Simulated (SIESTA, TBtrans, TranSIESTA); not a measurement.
# Green-function transport: 1,3-propanediamine between two Au chains (relaxed at zero bias, lead layers held), part 2 of 5

The experiment to be met: break-junction conductances of alkanediamines with 2 to 8 carbon atoms on gold decay with β = 0.91 ± 0.03 per methylene group (Single-molecule circuits with well-defined molecular conductance (2006), arXiv cond-mat/0603281). Which level of theory is enough for the transmission of 1,3-propanediamine between two Au chains (relaxed at zero bias, lead layers held)? The current runs along the third cell vector; the first and last atoms are layers of the leads.

SIESTA 5.4.2, TranSIESTA 5.4.2 and TBtrans 5.4.2; PBE, numerical atomic orbitals (DZP), PseudoDojo norm-conserving files converted to PSML; other levels are named step by step (the session's first sound run).

So far. Step 2 (Relaxing the channel): The path lists 15 of the run's 16 geometries; the energy of the last one is missing from the table. From the first geometry to the last the energy changes by -0.456 eV. Step 3 (The electrode): SIESTA lists orbital radii in bohr. The longest on the lead's atoms, 6.13 bohr, is 3.24 Å, so two such orbitals overlap up to 6.49 Å; the nearest atoms of layers two apart are 10.40 Å apart.

## 4. The junction at zero bias, case PBE, DZP

This step: PBE, numerical atomic orbitals (DZP), PseudoDojo norm-conserving files converted to PSML; open system by non-equilibrium Green functions (TranSIESTA 5.4.2).

System of this step: 1,3-propanediamine between two Au chains as built, then relaxed. The cell holds 25 atoms: 10 Au, 10 H, 2 N and 3 C. Cell: a = 9.466 Å, b = 9.000 Å, c = 32.037 Å, α = 90.0°, β = 90.0°, γ = 90.0°. Regions: left electrode layer, 3 atoms (3 Au); scattering region, 19 atoms (4 Au, 10 H, 2 N and 3 C); right electrode layer, 3 atoms (3 Au). Vacuum lies along a and b. The structure's axis is c.

The scattering region is made self-consistent with the leads attached; the density comes from a contour in the complex plane, and the charge is free to flow in or out.

DEV.fdf

```
SystemLabel DEV
NumberOfAtoms 25
NumberOfSpecies 4
%block ChemicalSpeciesLabel
  1 79 Au
  2 1 H
  3 7 N
  4 6 C
%endblock ChemicalSpeciesLabel
LatticeConstant 1.0 Ang
%block LatticeVectors
  9.466413 0.000000 0.000000
  0.000000 9.000000 0.000000
  0.000000 0.000000 32.036877
%endblock LatticeVectors
AtomicCoordinatesFormat Ang
%block AtomicCoordinatesAndAtomicSpecies
  4.733207 4.500000 1.300000 1
  4.733207 4.500000 3.900000 1
  4.733207 4.500000 6.500000 1
  4.749726 4.500000 9.053708 1
  4.755377 4.500006 11.549659 1
  3.298658 3.668173 13.523510 2
  3.298552 5.332031 13.523480 2
  3.916551 4.499772 13.533591 3
  5.434880 3.602752 14.686757 2
  5.434866 5.397208 14.686786 2
  4.770430 4.500083 14.738356 4
  3.252279 3.604435 16.018434 2
  3.252268 5.395562 16.018436 2
  3.928975 4.499973 16.018422 4
  4.770430 4.500028 17.298481 4
  5.434868 5.397202 17.350073 2
  5.434876 3.602772 17.350082 2
  3.916516 4.499921 18.503227 3
  3.298552 5.331948 18.513333 2
  3.298604 3.668115 18.513347 2
  4.755371 4.500004 20.487159 1
  4.749741 4.500000 22.983158 1
  4.733207 4.500000 25.536877 1
  4.733207 4.500000 28.136877 1
  4.733207 4.500000 30.736877 1
%endblock AtomicCoordinatesAndAtomicSpecies
XC.Functional GGA
XC.Authors PBE
PAO.BasisSize DZP
PAO.EnergyShift 0.01 Ry
PAO.SplitNorm 0.15
Mesh.Cutoff 300 Ry
ElectronicTemperature 300 K
Spin non-polarized
MaxSCFIterations 200
SCF.MustConverge true
SCF.DM.Tolerance 0.002
SCF.H.Tolerance 0.03 eV
TS.SCF.DM.Tolerance 0.0001
TS.SCF.H.Tolerance 2.205e-04 Ry
SCF.Mixer.Method Pulay
SCF.Mixer.Weight 0.1
SCF.Mixer.History 10
WriteMullikenPop 1
%block kgrid.MonkhorstPack
  1 0 0 0.0
  0 1 0 0.0
  0 0 5 0.0
%endblock kgrid.MonkhorstPack
%block TS.Elecs
  Left
  Right
%endblock TS.Elecs
%block TS.Elec.Left
  HS ELEC.TSHS
  DM-init bulk
  chemical-potential Left
  semi-inf-direction -A3
  electrode-position 1
  bulk true
  Eta 0.0001 eV
  Out-of-core true
  tbt.Out-of-core false
%endblock TS.Elec.Left
%block TS.Elec.Right
  HS ELEC.TSHS
  DM-init bulk
  chemical-potential Right
  semi-inf-direction +A3
  electrode-position end -1
  bulk true
  Eta 0.0001 eV
  Out-of-core true
  tbt.Out-of-core false
%endblock TS.Elec.Right
%block TS.ChemPots
  Left
  Right
%endblock TS.ChemPots
%block TS.ChemPot.Left
  mu V/2
  contour.eq
    begin
      C-Left
      T-Left
    end
%endblock TS.ChemPot.Left
%block TS.Contour.C-Left
  part circle
  from -130.0 eV + V/2 to -10 kT + V/2
  points 40
  method g-legendre
%endblock TS.Contour.C-Left
%block TS.Contour.T-Left
  part tail
  from prev to inf
  points 10
  method g-fermi
%endblock TS.Contour.T-Left
%block TS.ChemPot.Right
  mu -V/2
  contour.eq
    begin
      C-Right
      T-Right
    end
%endblock TS.ChemPot.Right
%block TS.Contour.C-Right
  part circle
  from -130.0 eV - V/2 to -10 kT - V/2
  points 40
  method g-legendre
%endblock TS.Contour.C-Right
%block TS.Contour.T-Right
  part tail
  from prev to inf
  points 10
  method g-fermi
%endblock TS.Contour.T-Right
TS.Elecs.Neglect.Principal true
TS.Contours.Eq.Pole 2.5 eV
%block TS.Contours.nEq
  neq
%endblock TS.Contours.nEq
%block TS.Contour.nEq.neq
  part line
  from -|V|/2 - 5 kT to |V|/2 + 5 kT
  delta 0.02 eV
  method mid-rule
%endblock TS.Contour.nEq.neq
SaveElectrostaticPotential true
DM.UseSaveDM true
SolutionMethod transiesta
TS.Voltage 0 eV
TS.SCF.dQ.Converge false
TS.Contours.nEq.Eta 0.005 eV
```

Launch:

```sh
$ OMP_NUM_THREADS=1 mpirun -n 4 siesta DEV.fdf > dzp.scf0.out
```

The log of the run:

```text
[set-up: chosen lines alone; mixer, timer, moment and ruler lines and repeats of a warning are left out throughout]
                           *  WELCOME TO SIESTA  *
reinit: Reading from file DEV.fdf
reinit: System Label: DEV
Semicore shell(s) with  8 electrons included in the valence for Au
# WARNING: This information might be incomplete!
siesta: System type = chain
initatomlists: Number of atoms, orbitals, and projectors:     25   305   340
redata: Spin configuration                          = none
redata: Mesh Cutoff                                 =   300.0000 Ry
redata: Max. number of SCF Iter                     =      200
Total number of electrons:   222.000000
siesta: k-grid: Number of k-points = 3
ts: Voltage                                         =    0.0000 Volts
ts: Electronic temperature                          =  300.000000 K
ts: Solution method                                 =    BTD
ts:           >> Electrodes <<
ts: >> Left
ts:   Semi-infinite direction for electrode         = negative wrt. E3
ts:   Chemical shift                                =    0.000000 eV
ts:   Electronic temperature                        =  300.000000 K
ts:   Bulk H, S in electrode region                 =    T
ts: >> Right
ts:   Semi-infinite direction for electrode         = positive wrt. E3
ts:   Chemical shift                                =    0.000000 eV
ts:   Electronic temperature                        =  300.000000 K
ts:   Bulk H, S in electrode region                 =    T
ts:            >> Residual contour <<
ts:    Number of poles                              =   16
ts:          >> Equilibrium contour <<
 Left principal cell is perfect!
 Right principal cell is perfect!
Attempting to read DM, EDM from TSDE file... Failed...
Attempting to read DM from file... Failed...
transiesta: Initialization run using siesta
InitMesh: MESH = 100 x 96 x 360 = 3456000
InitMesh: Mesh cutoff (required, used) =   300.000   308.412 Ry
[...]
iscf     Eharris(eV)        E_KS(eV)     FreeEng(eV)     dDmax    Ef(eV) dHmax(eV)
   scf:    1   -41343.940029   -41446.639249   -41446.660593  2.908459 -1.120014 20.091956
   scf:    2   -41494.628630   -41475.379455   -41475.458113  0.587067 -2.253215 22.268188
   scf:    3   -41491.013667   -41484.363315   -41484.441114  0.215137 -2.645930 13.835908
   scf:    4   -41512.700942   -41503.702453   -41503.729645  1.288951 -4.684329  5.584058
   scf:    5   -41504.996900   -41504.519892   -41504.522767  0.242748 -5.026228  3.101000
   scf:    6   -41504.852969   -41504.715990   -41504.719417  0.076505 -5.110465  2.002431
   scf:    7   -41504.893959   -41504.818319   -41504.823827  0.056192 -5.143085  1.150400
   scf:    8   -41504.891656   -41504.860791   -41504.870543  0.025251 -5.136137  0.751159
   scf:    9   -41504.831190   -41504.868020   -41504.888265  0.032222 -5.136520  0.419800
   scf:   10   -41504.888516   -41504.885012   -41504.899216  0.037774 -5.157805  0.091602
   scf:   11   -41504.884992   -41504.885302   -41504.899952  0.005184 -5.153750  0.094502
   scf:   12   -41504.879146   -41504.882979   -41504.900656  0.014394 -5.144533  0.075189
   scf:   13   -41504.884699   -41504.883930   -41504.901031  0.004777 -5.152719  0.031341
   scf:   14   -41504.884019   -41504.883990   -41504.901088  0.001811 -5.152804  0.009905
SCF Convergence by DM+H criterion
max |DM_out - DM_in|         :     0.0018107019
max |H_out - H_in|      (eV) :     0.0099052946
SCF cycle converged after 14 iterations
[...]
*  WELCOME TO TRANSIESTA  *
[...]
transiesta: Initializing bulk DM in electrodes.
[...]
transiesta: Charge distribution, target =    222.00000
Total charge                  [Q]  :    221.87802
Device                        [D]  :    107.52189
Left                          [E1] :    56.55667
Left                 / device [C1] :     0.39973
Right                         [E2] :    56.55667
Right                / device [C2] :     0.39972
Other                         [O]  :      0.44333
Excess charge                [dQ]  : -1.21983E-01
ts-q:         D        E1        C1        E2        C2         dQ
ts-q:   107.749    56.557     0.419    56.557     0.419  0.144E+00
[...]
iscf     Eharris(eV)        E_KS(eV)     FreeEng(eV)     dDmax    Ef(eV) dHmax(eV)
ts-scf:    1   -48904.015883   -48900.446770   -48900.446770  0.110737 -5.152804  1.260902
ts-q:   107.579    56.557     0.416    56.557     0.416 -0.331E-01
ts-scf:    2   -48897.882178   -48899.257988   -48899.257988  0.040337 -5.152804  0.360333
ts-q:   107.541    56.557     0.410    56.557     0.410 -0.819E-01
ts-scf:    3   -48898.162033   -48898.732543   -48898.732543  0.019912 -5.152804  0.235310
ts-q:   107.537    56.557     0.404    56.557     0.404 -0.977E-01
ts-scf:    4   -48898.022606   -48898.385234   -48898.385234  0.011892 -5.152804  0.206580
ts-q:   107.499    56.557     0.401    56.557     0.401 -0.142E+00
ts-scf:    5   -48897.510746   -48897.969317   -48897.969317  0.015443 -5.152804  0.171576
ts-q:   107.584    56.557     0.399    56.557     0.399 -0.610E-01
ts-scf:    6   -48898.908142   -48898.413355   -48898.413355  0.024494 -5.152804  0.501914
ts-q:   107.516    56.557     0.402    56.557     0.402 -0.124E+00
ts-scf:    7   -48897.767465   -48898.122614   -48898.122614  0.020126 -5.152804  0.068530
ts-q:   107.498    56.557     0.403    56.557     0.403 -0.140E+00
ts-scf:    8   -48897.973231   -48898.055668   -48898.055668  0.005558 -5.152804  0.210571
ts-q:   107.519    56.557     0.402    56.557     0.402 -0.121E+00
ts-scf:    9   -48898.244840   -48898.142167   -48898.142167  0.006469 -5.152804  0.036421
ts-q:   107.522    56.557     0.401    56.557     0.401 -0.118E+00
ts-scf:   10   -48898.147154   -48898.143572   -48898.143572  0.001251 -5.152804  0.009077
ts-q:   107.524    56.557     0.401    56.557     0.401 -0.117E+00
ts-scf:   11   -48898.180315   -48898.161119   -48898.161119  0.000743 -5.152804  0.006357
ts-q:   107.524    56.557     0.401    56.557     0.401 -0.117E+00
ts-scf:   12   -48898.166675   -48898.163940   -48898.163940  0.000160 -5.152804  0.005135
ts-q:   107.523    56.557     0.401    56.557     0.401 -0.118E+00
ts-scf:   13   -48898.146080   -48898.155391   -48898.155391  0.000406 -5.152804  0.001760
ts-q:   107.523    56.557     0.401    56.557     0.401 -0.117E+00
ts-scf:   14   -48898.156538   -48898.155920   -48898.155920  0.000032 -5.152804  0.000863
SCF Convergence by DM+H criterion
max |DM_out - DM_in|         :     0.0000315429
max |H_out - H_in|      (eV) :     0.0008628995
     Q(TS) - Q(dev)          :    -0.1174097363
SCF cycle converged after 14 iterations
[...]
siesta: E_KS(eV) =           -41505.6375
[...]
Max    1.626536    constrained
[...]
Max    1.626536    constrained
[...]
transiesta: Charge distribution, target =    222.00000
Total charge                  [Q]  :    221.88259
Device                        [D]  :    107.52310
Left                          [E1] :    56.55667
Left                 / device [C1] :     0.40140
Right                         [E2] :    56.55667
Right                / device [C2] :     0.40141
Other                         [O]  :      0.44333
Excess charge                [dQ]  : -1.17410E-01
[...]
siesta: Final energy (eV):
siesta:  Band Struct. =   -6997.291502
siesta:       Kinetic =   12514.494072
siesta:       Hartree =   31364.056387
siesta:         Edftu =       0.000000
siesta:       Eso     =       0.000000
siesta:    Ext. field =       0.000000
siesta:         Exch. =   -7087.307553
siesta:         Corr. =    -436.522245
siesta:     Bulk bias =       0.000000
siesta:   Exch.-corr. =   -7523.829798
siesta:  Ion-electron =  -76657.360800
siesta:       Ion-ion =   -1202.997329
siesta:       Ekinion =       0.000000
siesta: D3 dispersion =       0.000000
siesta:         Total =  -41505.637468
ts:         E-dN  =       0.000000
ts:     Band Stru =   -3118.914798
ts:       Kinetic =    5526.703216
ts:      Ion-elec =  -77062.088396
ts:         Total =  -48898.155920
siesta:         Fermi =      -5.152804
siesta: Atomic forces (eV/Ang):
siesta:      1   -0.000013   -0.000000   -0.004304
siesta:      2   -0.002214   -0.000001    0.165841
siesta:      3    0.100595    0.000042    0.809073
siesta:      4   -0.027043   -0.000021   -1.626536
siesta:      5   -0.047850   -0.000166    0.006790
siesta:      6   -0.035413   -0.007095   -0.002696
siesta:      7   -0.022436   -0.012381   -0.003878
siesta:      8   -0.024214    0.022169   -0.078389
siesta:      9   -0.009418    0.028748   -0.022597
siesta:     10   -0.007560   -0.024185   -0.024051
siesta:     11    0.024249   -0.007872   -0.011327
siesta:     12    0.043194    0.009222   -0.000155
siesta:     13    0.043514   -0.010310    0.000035
siesta:     14   -0.002160    0.002236   -0.000134
siesta:     15    0.023726   -0.003109    0.011534
siesta:     16   -0.007963   -0.025226    0.023589
siesta:     17   -0.008761    0.027077    0.023118
siesta:     18   -0.023358    0.007788    0.078629
siesta:     19   -0.026898   -0.005560    0.003421
siesta:     20   -0.031449   -0.001280    0.002961
siesta:     21   -0.047931   -0.000045   -0.006241
siesta:     22   -0.026991   -0.000009    1.625759
siesta:     23    0.100564    0.000015   -0.808936
siesta:     24   -0.002213   -0.000000   -0.165805
siesta:     25   -0.000013   -0.000000    0.004306
siesta: ----------------------------------------
siesta:    Tot   -0.018057    0.000035    0.000008
[...]
WARNING: BASIS_ENTHALPY and BASIS_HARRIS_ENTHALPY files are deprecated. They will be removed in future releases.
[...]
Mulliken Atomic Populations:
Atom #   charge [q] valence [e]  Species
     1     0.000000   19.000000  Au
     2    -0.000300   19.000300  Au
     3     0.021262   18.978738  Au
     4    -0.173115   19.173115  Au
     5    -0.014374   19.014374  Au
     6    -0.083480    1.083480  H
     7    -0.083310    1.083310  H
     8     0.326067    4.673933  N
     9    -0.154594    1.154594  H
    10    -0.154613    1.154613  H
    11     0.359050    3.640950  C
    12    -0.179327    1.179327  H
    13    -0.179330    1.179330  H
    14     0.390886    3.609114  C
    15     0.359053    3.640947  C
    16    -0.154608    1.154608  H
    17    -0.154600    1.154600  H
    18     0.326078    4.673922  N
    19    -0.083371    1.083371  H
    20    -0.083430    1.083430  H
    21    -0.014375   19.014375  Au
    22    -0.173116   19.173116  Au
    23     0.021258   18.978742  Au
    24    -0.000300   19.000300  Au
    25    -0.000000   19.000000  Au
--------------------
 Total     0.117410
[...]
dhscf: Vacuum level (max, mean) =    0.101252   -0.664466 eV
[...]
Job completed
Job completed
```

Elapsed: 25 s, on 4 MPI ranks of Arm Neoverse V2, shared host; peak memory 1.2 GiB.

Numbers from this step:

| Item | Value |
| --- | --- |
| orbitals | 305 |
| excess charge of the open region | -0.117 e |

The open region is not held to a fixed charge; it ends 0.12 electron under neutrality, which is much: levels can be shifted.

(Part 2 of 5 ends here.)

[Logs are printed without paths, hosts, clocks, repeated set-up lines and the standing remarks that a program may print on its own settings, such as how far it seeks lower states.]

[Hosts, paths, dates, database ids (printed as entryN), source tags and the programs' standing remarks are cut or masked in the printed files.]

[The hand estimate by Mott's formula is printed only where it lies within 25 % of the full integral.]
